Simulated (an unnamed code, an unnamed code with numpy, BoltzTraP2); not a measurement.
# Strain and the band edges of CdTe, part 2 of 2

Aim: how do the band edges of CdTe move and split under small strains?

unnamed code; DFT PBEsol, scalar-relativistic, plane waves, PAW.

So far. Step 7 (Strained cell: along z, -0.5 %): The run ends at a pressure of 1.94 GPa.

The database entry behind the starting cell differs from later determinations by our own check (an axis about 1.1 % short against later determinations), so it need not match the best structure at ambient conditions.

### Step 8. Strained cell: shear along [111], +0.5 %

A shear along [111] gives the trigonal potential and C44. The ions follow it, since the sublattices can shift against each other.

The cell differs from the one that the last finished run ended in (a 4.521 → 4.555 Å, b 4.521 → 4.555 Å, c 4.533 → 4.555 Å, α 59.9 → 59.3°, β 59.9 → 59.3°, γ 60.2 → 59.3°).

input.yaml

```yaml
crystal:
  lattice:
    - [0.03205, 3.221025, 3.221025]
    - [3.221025, 0.03205, 3.221025]
    - [3.221025, 3.221025, 0.03205]
  atoms:
    - { symbol: Cd, position: [0.0, 0.0, 0.0] }
    - { symbol: Te, position: [0.75, 0.75, 0.75] }
kpoints:
  mp_grid: { grid: [6, 6, 6] }
hamiltonian:
  xc: pbesol
scf:
  occupations: { method: gaussian, width: 0.01 }
  n_extra_bands: 8
output:
  forces: true
  stress: true
  eigenvalues: true
  eigenstates: { kpoints: [[0.0, 0.0, 0.0], [0.0, 0.0, 0.0]] }
  write_potential: true
  volumetric_format: npy
relax:
  adjacent_minimum: "off"
  f_tol: 0.002
  max_steps: 30
```

On the command line:

```bash
dft run input.yaml --threads 4 --pin off --max-ram 9216MiB --backend cpu --events-out ev --progress --plain --runs-dir out
```

Numbers of over 12 decimals in the logs are rounded to 6 here.

The log of the run:

```text
[...]
k-point 31: bands = [... 14 lower, 0.0700, 3.1062, 7.0166, 7.0166, 9.6766, 13.0098, 13.0098, 14.7595, ... 4 higher]
--- Relaxed structure (4 steps of the walk, 4 accepted, 0 SCFs on fresh bases) ---
  F+E_penalty+E_count = -15086.32334856 eV   max|allowed force component| = 4.658e-4 eV/Å
  atoms:
    - { symbol: Cd, position: [-0.00108543, -0.00108543, -0.00108543] }
    - { symbol: Te, position: [0.751085, 0.751085, 0.751085] }
[key lines of the parts left out:]
SCF converged after 3 iterations
Free energy (F): -15086.323349 eV
Fermi energy:    8.192885 eV
P = ⅓ Tr σ = 1.6842 GPa (16.842 kbar)
```

The job ended after 3.4 s (4 threads of Intel Xeon Platinum 8559C (Emerald Rapids), shared host; peak memory 0.46 GiB; 12 s of CPU time).

From the run's Fermi level; bands 1 to 18 are filled. Levels at the listed points:

```
k1  k2  k3  band 16 (eV)  band 17 (eV)  band 18 (eV)  band 19 (eV)  band 20 (eV)  band 21 (eV)
 0   0   0       -0.4498       -0.3623       -0.3623        0.3622         4.063         4.198
 0   0   0       -0.4498       -0.3623       -0.3623        0.3622         4.063         4.198
```

The relaxation ends 0.7 meV an atom lower, with a largest force component of 4.7e-4 eV/Å.

### Step 9. Strained cell: shear along [111], -0.5 %

The same strain reversed: the difference of the two runs gives the linear term.

The cell differs from the one that the last finished run ended in (a 4.555 → 4.510 Å, b 4.555 → 4.510 Å, c 4.555 → 4.510 Å, α 59.3 → 60.7°, β 59.3 → 60.7°, γ 59.3 → 60.7°).

input.yaml, as its differences from that of step 8:

```diff
@@ -2,5 +2,5 @@
   lattice:
-    - [0.03205, 3.221025, 3.221025]
-    - [3.221025, 0.03205, 3.221025]
-    - [3.221025, 3.221025, 0.03205]
+    - [-0.03205, 3.188975, 3.188975]
+    - [3.188975, -0.03205, 3.188975]
+    - [3.188975, 3.188975, -0.03205]
   atoms:
```

The log of the run:

```text
[...]
Crystal: 2 atoms, lattice volume = 65.839 Å³
Basis set: ecut = 420 eV, 1267 PW (Γ), exchange–correlation on 64×64×64 points (8 copies of the dense FFT grid, shifted against one another)
Bands: 26, of which v1, the nominal top of the filled ones, is band 18 counted from 1 (17 counted from 0)
Symmetry: 6 space group operations
[...]
k-point 31: bands = [... 14 lower, 0.1139, 3.1809, 6.9252, 6.9252, 9.4600, 12.8709, 12.8709, 14.6850, ... 4 higher]
--- Relaxed structure (4 steps of the walk, 4 accepted, 0 SCFs on fresh bases) ---
  F+E_penalty+E_count = -15086.32336489 eV   max|allowed force component| = 6.945e-4 eV/Å
  atoms:
    - { symbol: Cd, position: [0.00112796, 0.00112796, 0.00112796] }
    - { symbol: Te, position: [0.748872, 0.748872, 0.748872] }
[key lines of the parts left out:]
SCF converged after 3 iterations
Free energy (F): -15086.323365 eV
Fermi energy:    8.205066 eV
P = ⅓ Tr σ = 1.6840 GPa (16.840 kbar)
```

The job ended after 3.1 s (4 threads; peak memory 0.48 GiB; 11 s of CPU time).

From the run's Fermi level; bands 1 to 18 are filled. Levels at the listed points:

| k1 | k2 | k3 | band 16 (eV) | band 17 (eV) | band 18 (eV) | band 19 (eV) | band 20 (eV) | band 21 (eV) |
| --- | --- | --- | --- | --- | --- | --- | --- | --- |
| 0 | 0 | 0 | -0.4304 | -0.4304 | -0.3505 | 0.3505 | 4.093 | 4.093 |
| 0 | 0 | 0 | -0.4304 | -0.4304 | -0.3505 | 0.3505 | 4.093 | 4.093 |

The relaxation ends 0.8 meV an atom lower, with a largest force component of 6.9e-4 eV/Å.

### Step 10. Deformation potentials

Levels of different cells share no zero. Differences between bands need none; single edges are taken against the potential at the nuclei and a deep semicore band.

This step: DFT PBEsol, scalar-relativistic, plane waves, PAW (unnamed code with numpy post-processing).

Numbers from this step:

- bulk modulus: 49.3 GPa
- conduction volume potential: -5.74 eV, from the deepest semicore band
- valence volume potential: -2.77 eV, from the deepest semicore band
- C11: 59.8 GPa
- C12: 44 GPa
- C44: 19 GPa
- shear deformation potential b: -1.148 eV (Bir-Pikus, valence band at Γ)
- shear deformation potential d: -3.221 eV (Bir-Pikus, valence band at Γ)
- effective acoustic potentials: 5.74, 6.19 eV, electrons and holes, as the scattering model takes them: the volume part, with a shear part where a uniaxial potential or b and d were obtained; below cubic symmetry the r.m.s. over the strain directions that were run, each counted once
- volume deformation potential of the gap: -2.971 eV, dE_gap/dlnV
- pressure coefficient of the gap: 60.2 meV/GPa

Central differences at +-0.005; hydro per unit volume strain; trig: xy = yz = xz; mean over a degenerate set; potential at the nuclei: smooth potential under a Gaussian of 0.2 Å, mean over atoms; neither reference gives absolute potentials. Deformation, by row:

| strain | band | point | kx (Å⁻¹) | ky (Å⁻¹) | kz (Å⁻¹) | dE/d(strain), from the electrostatic potential at the nuclei (eV) | the same from the deepest semicore band (eV) | lowest branch less the mean (eV) | highest branch less the mean (eV) |
| --- | --- | --- | --- | --- | --- | --- | --- | --- | --- |
| hydro | conduction | Γ | 0 | 0 | 0 | -5.665 | -5.74 | - | - |
| hydro | valence | Γ | 0 | 0 | 0 | -2.695 | -2.77 | 0 | 0 |
| zz | conduction | Γ | 0 | 0 | 0 | -5.663 | -5.74 | - | - |
| zz | valence | Γ | 0 | 0 | 0 | -2.692 | -2.769 | -2.296 | 1.148 |
| trig | conduction | Γ | 0 | 0 | 0 | -0.044 | -0.044 | - | - |
| trig | valence | Γ | 0 | 0 | 0 | 0.012 | 0.012 | -11.16 | 5.58 |

One per cent more volume, by uniform scaling, moves the gap of 0.76 eV by -30 meV.

### Step 11. Outcome

| Quantity | Value |
| --- | --- |
| bulk modulus | 49.3 GPa |
| conduction volume potential | -5.74 eV, from the deepest semicore band |
| valence volume potential | -2.77 eV, from the deepest semicore band |
| C11 | 59.8 GPa |
| C12 | 44 GPa |
| C44 | 19 GPa |
| shear deformation potential b | -1.148 eV (Bir-Pikus, valence band at Γ) |
| shear deformation potential d | -3.221 eV (Bir-Pikus, valence band at Γ) |
| effective acoustic potentials | 5.74, 6.19 eV, electrons and holes, as the scattering model takes them: the volume part, with a shear part where a uniaxial potential or b and d were obtained; below cubic symmetry the r.m.s. over the strain directions that were run, each counted once |
| volume deformation potential of the gap | -2.971 eV, dE_gap/dlnV |
| pressure coefficient of the gap | 60.2 meV/GPa |

**Reading.** The gap changes by -2.97 eV per unit of uniform volume strain, and by 60 meV per GPa of hydrostatic pressure. Uniform shrinking of the cell opens the gap. Differences between bands need no reference. Shifts of a single edge depend on the reference, and neither one used here is absolute. Spin–orbit coupling is left out, which can shift and split bands of the heavier elements. The cell is held at the given size, where this functional leaves a pressure of 1.7 GPa; gaps, masses and elastic constants belong to that cell.

[Launcher and loader lines and one remark on files are left out of these logs.]

[Logs are printed without paths, hosts, clocks, repeated set-up lines and the standing remarks that a program may print on its own settings, such as how far it seeks lower states.]

[Hosts, paths, dates, database ids (printed as entryN), source tags and the programs' standing remarks are cut or masked in the printed files.]
